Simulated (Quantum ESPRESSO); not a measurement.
# Magnetic state of SrMn2As2 from several starts, part 2 of 3

Does SrMn2As2 prefer parallel or opposed moments, or none?

Quantum ESPRESSO 7.5; PBE; plane waves with GBRV 1.5 PBE potentials, no spin-orbit coupling.

So far, absolute magnetization (μB): step 2 (run 1, typed as ferro ++) 6.50.

### Step 3. Run 2, typed as antiferro +−

The input, pw.in:

```
&CONTROL
  calculation = 'scf'
  prefix = 'pwscf'
  outdir = './tmp'
  pseudo_dir = './pseudo'
  disk_io = 'nowf'
/
&SYSTEM
  ibrav = 0
  celldm(1) = 8
  nat = 5
  ntyp = 4
  ecutwfc = 40
  ecutrho = 280
  nbnd = 34
  occupations = 'smearing'
  smearing = 'fd'
  degauss = 0.00367493
  nspin = 2
  starting_magnetization(1) = 0
  starting_magnetization(2) = 0.2333
  starting_magnetization(3) = -0.2333
  starting_magnetization(4) = 0
/
&ELECTRONS
  conv_thr = 1d-08
  electron_maxstep = 150
  mixing_beta = 0.3
/
ATOMIC_SPECIES
Sr     87.6200 sr_pbe_v1.uspp.F.UPF
Mn1    54.9380 mn_pbe_v1.5.uspp.F.UPF
Mn2    54.9380 mn_pbe_v1.5.uspp.F.UPF
As     74.9216 as_pbe_v1.uspp.F.UPF
CELL_PARAMETERS alat
   0.9628886845732    0.0000000000000    0.0000000000000
  -0.4814443422984    0.8338860618582    0.0000000000000
   0.0000000000000    0.0000000000000    1.7365324055280
ATOMIC_POSITIONS crystal
Sr      0.0000000000    0.0000000000    0.0000000000
Mn1     0.6666666700    0.3333333300    0.3876830000
Mn2     0.3333333300    0.6666666700    0.6123170000
As      0.6666666700    0.3333333300    0.7179570000
As      0.3333333300    0.6666666700    0.2820430000
K_POINTS automatic
10 10 4 0 0 0
```

Started as:

```console
OMP_NUM_THREADS=1 mpirun -n 4 pw.x -nk 4 -in pw.in > pw.out
```

What it wrote:

```text
[banner, memory and clock lines left out]
Program PWSCF v.7.5 starts

     Message from routine setup:
     using ibrav=0 with symmetry is DISCOURAGED, use correct ibrav instead

     bravais-lattice index     =            0
     lattice parameter (alat)  =       8.0000  a.u.
     unit-cell volume          =     713.8972 (a.u.)^3
     number of atoms/cell      =            5
     number of atomic types    =            4
     number of electrons       =        50.00
     number of Kohn-Sham states=           34
     kinetic-energy cutoff     =      40.0000  Ry
     charge density cutoff     =     280.0000  Ry
     scf convergence threshold =      1.0E-08
     mixing beta               =       0.3000
     number of iterations used =            8  plain     mixing
     Exchange-correlation= SLA  PW   PBE  PBE
                           (   1   4   3   4   0   0   0)

     celldm(1)=   8.000000  celldm(2)=   0.000000  celldm(3)=   0.000000
     celldm(4)=   0.000000  celldm(5)=   0.000000  celldm(6)=   0.000000

     crystal axes: (cart. coord. in units of alat)
               a(1) = (   0.962889   0.000000   0.000000 )
               a(2) = (  -0.481444   0.833886   0.000000 )
               a(3) = (   0.000000   0.000000   1.736532 )

     reciprocal axes: (cart. coord. in units 2 pi/alat)
               b(1) = (  1.038542  0.599602 -0.000000 )
               b(2) = (  0.000000  1.199205  0.000000 )
               b(3) = (  0.000000 -0.000000  0.575860 )

     PseudoPot. # 1 for Sr read from file:
     sr_pbe_v1.uspp.F.UPF
     Pseudo is Ultrasoft + core correction, Zval = 10.0

     PseudoPot. # 2 for Mn read from file:
     mn_pbe_v1.5.uspp.F.UPF
     Pseudo is Ultrasoft + core correction, Zval = 15.0

     PseudoPot. # 3 for Mn read from file:
     mn_pbe_v1.5.uspp.F.UPF
     Pseudo is Ultrasoft + core correction, Zval = 15.0

     PseudoPot. # 4 for As read from file:
     as_pbe_v1.uspp.F.UPF
     Pseudo is Ultrasoft + core correction, Zval =  5.0

     atomic species   valence    mass     pseudopotential
     Sr               10.00    87.62000     Sr( 1.00)
     Mn1              15.00    54.93800     Mn( 1.00)
     Mn2              15.00    54.93800     Mn( 1.00)
     As                5.00    74.92160     As( 1.00)

     Starting magnetic structure
     atomic species   magnetization
     Sr              0.000
     Mn1             0.233
     Mn2            -0.233
     As              0.000

      6 Sym. Ops. (no inversion) found

   Cartesian axes

     site n.     atom                  positions (alat units)
         1        Sr     tau(   1) = (   0.0000000   0.0000000   0.0000000  )
         2        Mn1    tau(   2) = (   0.4814443   0.2779620   0.6732241  )
         3        Mn2    tau(   3) = (  -0.0000000   0.5559240   1.0633083  )
         4        As     tau(   4) = (   0.4814443   0.2779620   1.2467556  )
         5        As     tau(   5) = (  -0.0000000   0.5559240   0.4897768  )

     number of k points=    50  Fermi-Dirac smearing, width (Ry)=  0.0037
                       cart. coord. in units 2pi/alat
        k(    1) = (   0.0000000   0.0000000   0.0000000), wk =   0.0025000
        k(    2) = (   0.0000000   0.0000000   0.1439651), wk =   0.0050000
        k(    3) = (   0.0000000   0.0000000  -0.2879301), wk =   0.0025000
        k(    4) = (   0.0000000   0.1199205   0.0000000), wk =   0.0150000
        k(    5) = (   0.0000000   0.1199205   0.1439651), wk =   0.0150000
        [... 45 further k-points ...]

     Dense  grid:    56575 G-vectors     FFT dimensions: (  45,  45,  75)

     Smooth grid:    24427 G-vectors     FFT dimensions: (  32,  32,  60)

     Check: negative core charge=   -0.000020
     Generating pointlists ...
     new r_m :   0.3056 (alat units)  2.4450 (a.u.) for type    1
     new r_m :   0.2366 (alat units)  1.8927 (a.u.) for type    2
     new r_m :   0.2366 (alat units)  1.8927 (a.u.) for type    3
     new r_m :   0.2366 (alat units)  1.8927 (a.u.) for type    4

     Initial potential from superposition of free atoms

     starting charge      48.9657, renormalised to      50.0000

     negative rho (up, down):  3.229E-02 3.229E-02
     Starting wfcs are   47 randomized atomic wfcs

     Self-consistent Calculation

     iteration #  1     ecut=    40.00 Ry     beta= 0.30
     Davidson diagonalization with overlap
     ethr =  1.00E-02,  avg # of iterations =  2.0

     negative rho (up, down):  3.208E-02 3.208E-02

     total energy              =    -573.03654947 Ry
     estimated scf accuracy    <       1.32583730 Ry

     total magnetization       =     0.00 Bohr mag/cell
     absolute magnetization    =     7.09 Bohr mag/cell

     iteration #  2     ecut=    40.00 Ry     beta= 0.30
     Davidson diagonalization with overlap
     ethr =  2.65E-03,  avg # of iterations =  2.0

     negative rho (up, down):  3.207E-02 3.207E-02

     total energy              =    -573.16364964 Ry
     estimated scf accuracy    <       0.71363235 Ry

     total magnetization       =    -0.00 Bohr mag/cell
     absolute magnetization    =     6.72 Bohr mag/cell

     [... further iterations left out ...]

     iteration # 14     ecut=    40.00 Ry     beta= 0.30
     Davidson diagonalization with overlap
     ethr =  1.33E-09,  avg # of iterations =  2.0

     negative rho (up, down):  3.281E-02 3.281E-02

     total energy              =    -573.30979151 Ry
     estimated scf accuracy    <       0.00000004 Ry

     total magnetization       =    -0.00 Bohr mag/cell
     absolute magnetization    =     7.73 Bohr mag/cell

     iteration # 15     ecut=    40.00 Ry     beta= 0.30
     Davidson diagonalization with overlap
     ethr =  8.87E-11,  avg # of iterations =  2.3

     negative rho (up, down):  3.281E-02 3.281E-02

     Magnetic moment per site  (integrated on atomic sphere of radius R)
     atom   1 (R=0.306)  charge=  8.1395  magn=  0.0000
     atom   2 (R=0.237)  charge= 13.0739  magn=  3.3448
     atom   3 (R=0.237)  charge= 13.0739  magn= -3.3448
     atom   4 (R=0.237)  charge=  2.7301  magn=  0.0160
     atom   5 (R=0.237)  charge=  2.7301  magn= -0.0160

     End of self-consistent calculation

     Number of k-points >= 100: set verbosity='high' to print the bands.

     the Fermi energy is     9.9319 ev

!    total energy              =    -573.30979153 Ry
     estimated scf accuracy    <          3.0E-09 Ry
     smearing contrib. (-TS)   =      -0.00130776 Ry
     internal energy E=F+TS    =    -573.30848377 Ry

     The total energy is F=E-TS. E is the sum of the following terms:
     one-electron contribution =    -358.43823133 Ry
     hartree contribution      =     196.34910415 Ry
     xc contribution           =    -134.97618672 Ry
     ewald contribution        =    -276.24316987 Ry

     total magnetization       =     0.00 Bohr mag/cell
     absolute magnetization    =     7.73 Bohr mag/cell

     convergence has been achieved in  15 iterations
```

Run time: 50 s. Hardware: 4 MPI ranks of Intel Xeon Platinum 8559C (Emerald Rapids), shared host; peak memory 0.71 GiB; 3.3 min of CPU time.

Spin moment in the atom's sphere by atom:

```csv
atom,spin moment in the atom's sphere (μB)
Sr1,0.00
Mn2,3.34
Mn3,-3.34
As4,0.02
As5,-0.02
```

This step gave:

| Item | Value |
| --- | --- |
| smearing term TS | 0.01779 eV |
| magnetization | 0 μB |
| absolute magnetization | 7.734 μB |
| final state | antiferromagnetic |

Spin density in the ac plane at fractional y = 0.333, with atoms of Mn and As within 0.2 Å of it.

Ten even steps from '_' (-0.1 e/Å³) to '@' (5.2 e/Å³), each cell a mean:
```
____________________________
____________________________
____________________________
____________________________
____________________________
____________________________
____________________________
____________________________
____________________________
____________________________
____________________________
____________________________
________________......______
______________..==##==..____
______________::##@@##::____
______________..==**==..____
________________......______
____________________________
____________________________
____________________________
____________________________
____________________________
____________________________
____________________________
```
Columns run along a (4.1 Å), rows up along c (7.4 Å). Atoms in or near the plane, at fractional coordinates: Mn at (0.67, 0.39), As at (0.67, 0.72).

Valence density in the ac plane at fractional y = 0.333, with atoms of Mn and As within 0.2 Å of it. It is the smooth field of the valence electrons, not physical close to the nuclei.

Ten steps, logarithmic in the rise over the least value, from '_' (0 e/Å³) to '@' (17 e/Å³), each cell a mean:
```
__......____________________
____..______________________
____________..............__
__________....::::::::::....
__________..::::--::--::::..
..______..::::::..::..::::::
....__....::::::--**--::::::
..........::::::..--..::::::
............::--::::::--::..
............::::------::::..
..______......::::::::::....
__________....::------::....
__________..::--++**++--::..
....__......::**@@@@@@**::..
............--##@@@@@@##--..
............--**@@@@@@**--..
............::--**##**--::..
................::--::......
............................
..........__________________
__......____________________
____..______________________
__......____________________
__......____________________
```
Columns run along a (4.1 Å), rows up along c (7.4 Å). Atoms in or near the plane, at fractional coordinates: Mn at (0.67, 0.39), As at (0.67, 0.72).

### Step 4. Start 3: antiferro q=(0,0,1/2) +−−+

The cell is doubled to 10 atoms to hold this order. The wavevector q is in fractions of the reciprocal vectors of the crystal's primitive cell, as the cells of these inputs are built from it; moments change sign between cells as cos(2π q·R).

The input, pw.in:

```
&CONTROL
  calculation = 'scf'
  prefix = 'pwscf'
  outdir = './tmp'
  pseudo_dir = './pseudo'
  disk_io = 'nowf'
/
&SYSTEM
  ibrav = 0
  celldm(1) = 8
  nat = 10
  ntyp = 4
  ecutwfc = 40
  ecutrho = 280
  nbnd = 64
  occupations = 'smearing'
  smearing = 'fd'
  degauss = 0.00367493
  nspin = 2
  starting_magnetization(1) = 0
  starting_magnetization(2) = 0.2333
  starting_magnetization(3) = -0.2333
  starting_magnetization(4) = 0
/
&ELECTRONS
  conv_thr = 2d-08
  electron_maxstep = 150
  mixing_beta = 0.3
/
ATOMIC_SPECIES
Sr     87.6200 sr_pbe_v1.uspp.F.UPF
Mn1    54.9380 mn_pbe_v1.5.uspp.F.UPF
Mn2    54.9380 mn_pbe_v1.5.uspp.F.UPF
As     74.9216 as_pbe_v1.uspp.F.UPF
CELL_PARAMETERS alat
   0.9628886845732    0.0000000000000    0.0000000000000
  -0.4814443422984    0.8338860618582    0.0000000000000
   0.0000000000000    0.0000000000000    3.4730648110561
ATOMIC_POSITIONS crystal
Sr      0.0000000000    0.0000000000    0.0000000000
Sr      0.0000000000    0.0000000000    0.5000000000
Mn1     0.6666666700    0.3333333300    0.1938415000
Mn2     0.6666666700    0.3333333300    0.6938415000
Mn2     0.3333333300    0.6666666700    0.3061585000
Mn1     0.3333333300    0.6666666700    0.8061585000
As      0.6666666700    0.3333333300    0.3589785000
As      0.6666666700    0.3333333300    0.8589785000
As      0.3333333300    0.6666666700    0.1410215000
As      0.3333333300    0.6666666700    0.6410215000
K_POINTS automatic
10 10 2 0 0 0
```

What it wrote:

```text
     [... lines left out ...]
Program PWSCF v.7.5 starts
     [... lines left out ...]
     number of atoms/cell      =           10
     [... lines left out ...]
     number of electrons       =       100.00
     number of Kohn-Sham states=           64
     kinetic-energy cutoff     =      40.0000  Ry
     charge density cutoff     =     280.0000  Ry
     scf convergence threshold =      2.0E-08
     [... lines left out ...]
     12 Sym. Ops., with inversion, found
     [... lines left out ...]
     number of k points=    28  Fermi-Dirac smearing, width (Ry)=  0.0037
     [... lines left out ...]
     iteration # 17     ecut=    40.00 Ry     beta= 0.30
     [... lines left out ...]
     Magnetic moment per site  (integrated on atomic sphere of radius R)
     atom   1 (R=0.306)  charge=  8.1404  magn=  0.0054
     atom   2 (R=0.306)  charge=  8.1404  magn= -0.0054
     atom   3 (R=0.237)  charge= 13.0736  magn=  3.3501
     atom   4 (R=0.237)  charge= 13.0735  magn= -3.3502
     atom   5 (R=0.237)  charge= 13.0735  magn= -3.3502
     atom   6 (R=0.237)  charge= 13.0736  magn=  3.3501
     atom   7 (R=0.237)  charge=  2.7304  magn=  0.0154
     atom   8 (R=0.237)  charge=  2.7304  magn= -0.0154
     atom   9 (R=0.237)  charge=  2.7304  magn= -0.0154
     atom  10 (R=0.237)  charge=  2.7304  magn=  0.0154
     [... lines left out ...]
     the Fermi energy is     9.8827 ev
!    total energy              =   -1146.61677754 Ry
     estimated scf accuracy    <       0.00000001 Ry
     smearing contrib. (-TS)   =      -0.00259028 Ry
     [... lines left out ...]
     total magnetization       =    -0.00 Bohr mag/cell
     absolute magnetization    =    15.45 Bohr mag/cell
     convergence has been achieved in  17 iterations
```

Run time: 2.6 min. Hardware: 4 MPI ranks; peak memory 1.3 GiB; 10 min of CPU time.

Spin moment in the atom's sphere by atom:

| atom | spin moment in the atom's sphere (μB) |
| --- | --- |
| Sr1 | 0.01 |
| Sr2 | -0.01 |
| Mn3 | 3.35 |
| Mn4 | -3.35 |
| Mn5 | -3.35 |
| Mn6 | 3.35 |
| As7 | 0.02 |
| As8 | -0.02 |
| As9 | -0.02 |
| As10 | 0.02 |

This step gave:

```
smearing term TS       : 0.03524 eV
magnetization          : 0 μB
absolute magnetization : 15.45 μB
final state            : antiferromagnetic
```

### Step 5. Run 4, typed as antiferro q=(0,1/2,0) +−+−

This order needs a doubled cell of 10 atoms.

The input, pw.in:

```
&CONTROL
  calculation = 'scf'
  prefix = 'pwscf'
  outdir = './tmp'
  pseudo_dir = './pseudo'
  disk_io = 'nowf'
/
&SYSTEM
  ibrav = 0
  celldm(1) = 8
  nat = 10
  ntyp = 4
  ecutwfc = 40
  ecutrho = 280
  nbnd = 64
  occupations = 'smearing'
  smearing = 'fd'
  degauss = 0.00367493
  nspin = 2
  starting_magnetization(1) = 0
  starting_magnetization(2) = 0.2333
  starting_magnetization(3) = -0.2333
  starting_magnetization(4) = 0
/
&ELECTRONS
  conv_thr = 2d-08
  electron_maxstep = 150
  mixing_beta = 0.3
/
ATOMIC_SPECIES
Sr     87.6200 sr_pbe_v1.uspp.F.UPF
Mn1    54.9380 mn_pbe_v1.5.uspp.F.UPF
Mn2    54.9380 mn_pbe_v1.5.uspp.F.UPF
As     74.9216 as_pbe_v1.uspp.F.UPF
CELL_PARAMETERS alat
   0.9628886845732    0.0000000000000    0.0000000000000
  -0.9628886845968    1.6677721237164    0.0000000000000
   0.0000000000000    0.0000000000000    1.7365324055280
ATOMIC_POSITIONS crystal
Sr      0.0000000000    0.0000000000    0.0000000000
Sr      0.0000000000    0.5000000000    0.0000000000
Mn1     0.6666666700    0.1666666650    0.3876830000
Mn2     0.6666666700    0.6666666650    0.3876830000
Mn1     0.3333333300    0.3333333350    0.6123170000
Mn2     0.3333333300    0.8333333350    0.6123170000
As      0.6666666700    0.1666666650    0.7179570000
As      0.6666666700    0.6666666650    0.7179570000
As      0.3333333300    0.3333333350    0.2820430000
As      0.3333333300    0.8333333350    0.2820430000
K_POINTS automatic
10 5 4 0 0 0
```

What it wrote:

```text
     [... lines left out ...]
Program PWSCF v.7.5 starts
     [... lines left out ...]
     number of atoms/cell      =           10
     [... lines left out ...]
     number of electrons       =       100.00
     number of Kohn-Sham states=           64
     kinetic-energy cutoff     =      40.0000  Ry
     charge density cutoff     =     280.0000  Ry
     scf convergence threshold =      2.0E-08
     [... lines left out ...]
      4 Sym. Ops., with inversion, found ( 2 have fractional translation)
     [... lines left out ...]
     number of k points=    66  Fermi-Dirac smearing, width (Ry)=  0.0037
     [... lines left out ...]
     iteration # 18     ecut=    40.00 Ry     beta= 0.30
     [... lines left out ...]
     Magnetic moment per site  (integrated on atomic sphere of radius R)
     atom   1 (R=0.306)  charge=  8.1423  magn= -0.0000
     atom   2 (R=0.306)  charge=  8.1423  magn= -0.0000
     atom   3 (R=0.237)  charge= 13.0831  magn=  3.2901
     atom   4 (R=0.237)  charge= 13.0830  magn= -3.2901
     atom   5 (R=0.237)  charge= 13.0831  magn=  3.2901
     atom   6 (R=0.237)  charge= 13.0830  magn= -3.2901
     atom   7 (R=0.237)  charge=  2.7261  magn= -0.0214
     atom   8 (R=0.237)  charge=  2.7261  magn=  0.0214
     atom   9 (R=0.237)  charge=  2.7261  magn= -0.0214
     atom  10 (R=0.237)  charge=  2.7261  magn=  0.0214
     [... lines left out ...]
     the Fermi energy is     9.6851 ev
!    total energy              =   -1146.56557564 Ry
     estimated scf accuracy    <          8.2E-09 Ry
     smearing contrib. (-TS)   =      -0.00404117 Ry
     [... lines left out ...]
     total magnetization       =    -0.00 Bohr mag/cell
     absolute magnetization    =    15.19 Bohr mag/cell
     convergence has been achieved in  18 iterations
```

It took 5.7 min on 4 MPI ranks; peak memory 1.7 GiB; 23 min of CPU time.

This step gave:

```yaml
smearing_term_ts: 0.05498 eV
magnetization: 0 μB
absolute_magnetization: 15.19 μB
final_state: antiferromagnetic
largest_moment: 3.290 μB
```

[end of part 2 of 3]

[Logs and program files are shortened in this print: banners, set-up blocks, solver, clock and traceback lines can be left out without a mark of their own.]

[Logs are printed without paths, hosts, clocks, repeated set-up lines and the standing remarks that a program may print on its own settings, such as how far it seeks lower states.]

[Hosts, paths, dates, database ids (printed as entryN), source tags and the programs' standing remarks are cut or masked in the printed files.]

[Where a cell is said to come from a database of computed structures, the database is the Materials Project.]
